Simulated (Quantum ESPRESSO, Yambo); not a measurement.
# A GW chain in Yambo: SnS2 (P-3m1), part 3 of 3

Wanted: ground state, empty states, screening and self-energy for SnS2 (P-3m1).

Quantum ESPRESSO 7.5 and Yambo 5.3.0; PBE and many-body steps on it, plane waves. Known limits of the many-body steps: not at the basis limit; no spin-orbit coupling; coarse k mesh.

So far. Step 3 (Bands along the symmetry lines): The gap is 1.368 eV, −0.076 eV from the run before at this level. Step 4 (Empty states on the mesh, 3×3×2 mesh, 117 bands): On this mesh the gap is 1.870 eV. The earlier step found 1.444 eV, so this mesh misses an edge.

## 6. Screening and self-energy, 3×3×2 mesh, 117 bands, screening to 129.3 eV

Now the one-shot GW correction: screening in the RPA, then the self-energy of the levels asked for.

This step: G0W0 on PBE, plane waves, norm-conserving pseudopotentials.

gw1.in reads:

```
HF_and_locXC
gw0
dyson
ppa
em1d
rim_cut
RandQpts= 1000000
RandGvec= 1 RL
EXXRLvcs= 84 Ry
VXCRLvcs= 336 Ry
Chimod= "HARTREE"
% BndsRnXp
 1 | 117 |
%
NGsBlkXp= 9.5 Ry
% LongDrXp
 1 | 1 | 1 |
%
% GbndRnge
 1 | 117 |
%
DysSolver= "n"
ExtendOut
PPAPntXp= 27.21138 eV
% QPkrange
 1 | 1 | 16 | 19 |
 4 | 4 | 16 | 19 |
%
```

The run is started by

```
$ OMP_NUM_THREADS=1 mpirun -n 8 yambo -F gw1.in -J gw1 -C gw1 > gw1.log
```

Log:

```text
 Yambo, version 5.3.0

 [02] CORE Variables Setup
 =========================

  [... cell, symmetries and grids as in the set-up ...]

  [02.05] Energies & Occupations
  ==============================

  [X] === General ===
  [X] Electronic Temperature                        :  0.000000  0.000000 [eV K]
  [X] Bosonic    Temperature                        :  0.000000  0.000000 [eV K]
  [X] Finite Temperature mode                       : no
  [X] El. density                                   :  0.50124E+24 [cm-3]
  [X] Fermi Level                                   :  7.443394 [eV]

  [X] === Gaps and Widths ===
  [X] Conduction Band Min                           :  1.870315 [eV]
  [X] Valence Band Max                              :  0.000000 [eV]
  [X] Filled Bands                                  :  17
  [X] Empty Bands                                   :   18  117
  [X] Direct Gap                                    :  1.920360 [eV]
  [X] Direct Gap localized at k                     :  1
  [X] Indirect Gap                                  :  1.870315 [eV]
  [X] Indirect Gap between kpts                     :   1   4
  [X] Last valence band width                       :  1.427713 [eV]
  [X] 1st conduction band width                     :  1.258404 [eV]

 [03] Transferred momenta grid and indexing
 ==========================================

 IBZ Q-points                                      :   6
 BZ  Q-points                                      :  18

 K/Q-points units:
 rlu = crystal or reduced units; cc = cartesian coordinates; iku = interal k-units

 Q [1]          [rlu]:  0.000000  0.000000  0.000000
 Q [2]          [rlu]:  0.000000  0.000000 -0.500000
 Q [3]          [rlu]:  0.71465E-16  0.33333       0.0000
 Q [4]          [rlu]:  0.71465E-16  0.33333     -0.50000
 Q [5]          [rlu]:  0.333333  0.333333  0.000000
 Q [6]          [rlu]:  0.333333  0.333333 -0.500000

 [04] Coloumb potential Random Integration (RIM)
 ===============================================

  [04.01] RIM initialization
  ==========================

  * Diagonal components only detected *

  8 x (sBL volume)        :  0.240839 [a.u.]
  sBZ random points       :  1000000
  Points outside the sBZ  :   7994252
  RL volume               :  0.541887 [a.u.]
  Integrated volume       :  0.542276 [a.u.]

  [04.02] RIM integrals
  =====================

  Gamma point sphere radius             :  0.112856 [a.u.]
  Points outside the sphere             :   799564
  [Int_sBZ(q=0) 1/q^2]*(Vol_sBZ)^(-1/3) =:  7.694904
                                 should be <:  7.795600

  Summary of Coulomb integrals for non-metallic bands |Q|[au] RIM/Bare

  Q [1] 0.100000E-4 0.987083 * Q [2] 0.282088 0.996025
  Q [3] 0.351043 1.084584 * Q [4] 0.450339 1.046747
  Q [5] 0.608024 1.029769 * Q [6] 0.670274 1.022835

 [05] Dipoles
 ============

  [05.01] Setup: observables and procedures
  =========================================

  [WARNING] [x,Vnl] slows the Dipoles computation. To neglect it rename the ns.kb_pp file

 [06] Dynamic Dielectric Matrix (PPA)
 ====================================

 [SLK-Inversion]  Pools        :  2
 [SLK-Inversion]  BLACS grid   :  2  2

 [WR./gw1//ndb.pp]---------------------------------------------------------------
  Brillouin Zone Q/K grids (IBZ/BZ)                :   6  18   6  18
  RL vectors                                       :   7307 [WF]
  Coulomb cutoff potential                         : none
  Electronic Temperature                           :  0.000000 [K]
  Bosonic    Temperature                           :  0.000000 [K]
  PPA    diel. fun.  energies                      : Perdew, Burke & Ernzerhof(X)+Perdew, Burke & Ernzerhof(C)
  wavefunctions                                    : Perdew, Burke & Ernzerhof(X)+Perdew, Burke & Ernzerhof(C)
  Global Gauge                                     : length
  X matrix size                                    :  263
  X band range                                     :    1  117
  X e/h energy range                               : -1.000000 -1.000000 [eV]
  X Time ordering                                  : R
  X Hxc Kernel                                     : HARTREE
  X Drude frequency                                :  0.000000  0.000000
  X poles                                          :  100.0000 [o/o]
  RL vectors in the sum                            :   7307
  [r,Vnl] included                                 : yes
  Field direction                                  :  0.577350E-5  0.577350E-5  0.577350E-5
  BZ energy Double Grid                            : no
  BZ energy DbGd points                            : 0
  BZ Q point size factor                           : -1.000000
  X Optical Averaged directions                    : none

 [07] Local Exchange-Correlation + Non-Local Fock
 ================================================

 [VXC] Plane waves :   47651
 [EXS] Plane waves :   5943

 QP @ state[ 1 ] K range:  1  1
 QP @ state[ 1 ] b range:  16  19
 QP @ state[ 2 ] K range:   4   4
 QP @ state[ 2 ] b range:  16  19

 [xc] Functional : Perdew, Burke & Ernzerhof(X)+Perdew, Burke & Ernzerhof(C)
 [xc] LIBXC used to calculate xc functional
  PP Number of Atomic Species                      :  2
  NLCC RL compoments                               :   47651
  PP Number of Atomic Species                      :  2
  NLCC RL compoments                               :   47651

 [xc] E_xc :  -22.39137 [Ha]
      E_xc :  -44.78273 [Ry]

  Local XC kind (lXC) : Perdew, Burke & Ernzerhof(X)+Perdew, Burke & Ernzerhof(C)
  Non-Local XC kind (nlXC) : Hartree-Fock

  Corrections @ K [1] :  [eV]
 <16|nlXC|16> = -16.27635 -0.11498E-16 <16|lXC|16> = -13.63383  0.000000
 <17|nlXC|17> = -16.06832 -0.25700E-17 <17|lXC|17> = -13.50089 -0.47204E-16
 <18|nlXC|18> = -8.948305 -0.34444E-18 <18|lXC|18> = -13.07485  0.56645E-15
 <19|nlXC|19> = -6.255523  0.38540E-18 <19|lXC|19> = -10.90199  0.94408E-16

  Corrections @ K [4] :  [eV]
 <16|nlXC|16> = -15.59530 -0.78406E-17 <16|lXC|16> = -12.71528  0.70806E-16
 <17|nlXC|17> = -16.03539 -0.58425E-19 <17|lXC|17> = -13.33430 -0.28323E-15
 <18|nlXC|18> = -9.059582  0.69165E-18 <18|lXC|18> = -12.87059  0.70806E-16
 <19|nlXC|19> = -6.332874 -0.35315E-17 <19|lXC|19> = -11.00941  0.000000

 [08] Dyson equation: Newton solver
 ==================================

  [08.01] G0W0 (W PPA)
  ====================

  [  GW  ] Bands range     :    1  117
  [GW/PPA] G damping       :  0.100000 [eV]

  QP @ state[ 1 ] K range:  1  1
  QP @ state[ 1 ] b range:  16  19
  QP @ state[ 2 ] K range:   4   4
  QP @ state[ 2 ] b range:  16  19

   Sc/G bands                                       :    1  117
   Sc/G damping                                     :  0.100000 ev
   Sc bands terminator                              : no
   Sx RL components                                 :   5943

   QP @ state[ 1 ] K range                          :  1  1
   QP @ state[ 1 ] b range                          :  16  19
   QP @ state[ 2 ] K range                          :   4   4
   QP @ state[ 2 ] b range                          :  16  19
   GF energies kind                                 : Perdew, Burke & Ernzerhof(X)+Perdew, Burke & Ernzerhof(C)
   GF WF`s kind                                     : Perdew, Burke & Ernzerhof(X)+Perdew, Burke & Ernzerhof(C)
   Xs energies kind                                 : Perdew, Burke & Ernzerhof(X)+Perdew, Burke & Ernzerhof(C)
   Xs WF`s kind                                     : Perdew, Burke & Ernzerhof(X)+Perdew, Burke & Ernzerhof(C)

 [11] Game Over & Game summary
```

This step gave:

```
G0W0 gap on the points computed              : 2.761 eV
starting gap on the mesh                     : 1.870 eV
k of the valence top                         : 0, 0, 0
k of the conduction bottom                   : 0, 0.3333, -0.5
least direct G0W0 gap on the computed points : 2.831 eV
Z at the valence top                         : 0.7727
Z at the conduction bottom                   : 0.7953
```

The gap on the mesh goes from 1.87 eV to 2.76 eV, a correction of +0.89 eV. The start differs from the 1.44 eV found before because the two sample other k points.

Limits: finite bands, cutoff and mesh; no spin-orbit coupling; coarse k mesh. v1 is the top filled band, c1 the lowest empty one. Levels before and after the correction, in eV, zero at the valence-band top of each column:

```
           conduction bottom  valence top
Kohn-Sham               1.87         0.00
     G0W0               2.76         0.00
```

```
                       level  energy (eV)
Kohn-Sham               Γ v2       -0.317
Kohn-Sham               Γ v1        0.000
Kohn-Sham               Γ c1        1.920
Kohn-Sham               Γ c2        3.729
Kohn-Sham  (0 0.333 -0.5) v2       -1.051
Kohn-Sham  (0 0.333 -0.5) v1       -0.501
Kohn-Sham  (0 0.333 -0.5) c1        1.870
Kohn-Sham  (0 0.333 -0.5) c2        4.985
     G0W0               Γ v2       -0.298
     G0W0               Γ v1        0.000
     G0W0               Γ c1        2.831
     G0W0               Γ c2        4.532
     G0W0  (0 0.333 -0.5) v2       -1.129
     G0W0  (0 0.333 -0.5) v1       -0.515
     G0W0  (0 0.333 -0.5) c1        2.761
     G0W0  (0 0.333 -0.5) c2        5.782
```

## 7. Where the time went

Times are wall times on the hardware named with each run, good to a factor of about two.

```csv
step,time,memory (GiB)
ground state,10 s,0.65
bands along the symmetry lines,8.2 s,0.56
empty states on the mesh,7.8 s,0.62
```

## 8. Results

* PBE gap: 1.37 eV, indirect
* G0W0 gap on the mesh: 2.76 eV
* G0W0 gap over the zone (rigid shift): 2.26 eV
* GW settings: 3×3×2 mesh, 117 bands, screening to 129.3 eV, Godby-Needs plasmon pole
* known limits: not at the basis limit; no spin-orbit coupling; coarse k mesh

**Reading.** G0W0 moves the gap on the mesh from 1.87 eV to 2.76 eV (+0.89 eV), with Z of 0.77 and 0.80 at the edges. The mesh misses the band edges by 0.50 eV in all; a rigid shift gives 2.26 eV for the zone. Only 2 of the mesh's irreducible points were corrected, so a valley elsewhere could overtake. The dearest step here is «screening and self-energy». Bands and cutoff are finite, so the gap is not at the basis limit. The miss can reach some tenths of an eV and take either sign; the mesh is an error of its own. In the G0W0 run levels were corrected at 2 k points alone, so a gap called «on the mesh» is the least over those, and an edge elsewhere would be missed. A denser mesh or path gives a starting gap of 1.37 eV: the GW mesh misses a band edge, so its gaps are not the fundamental one. The 3×3×2 mesh is coarse for this cell, which bears on the long-range parts of exchange and screening. The many-body steps are scalar-relativistic: spin-orbit coupling is not in them.

[Paths, hosts, dates, memory and timing lines, banners, echoed tables and standing remarks are left out of the program output.]

[Logs are printed without paths, hosts, clocks, repeated set-up lines and the standing remarks that a program may print on its own settings, such as how far it seeks lower states.]

[Runs of the session that timed out or met a known fault of the program may be left out.]

[Hosts, paths, dates, database ids (printed as entryN), source tags and the programs' standing remarks are cut or masked in the printed files.]
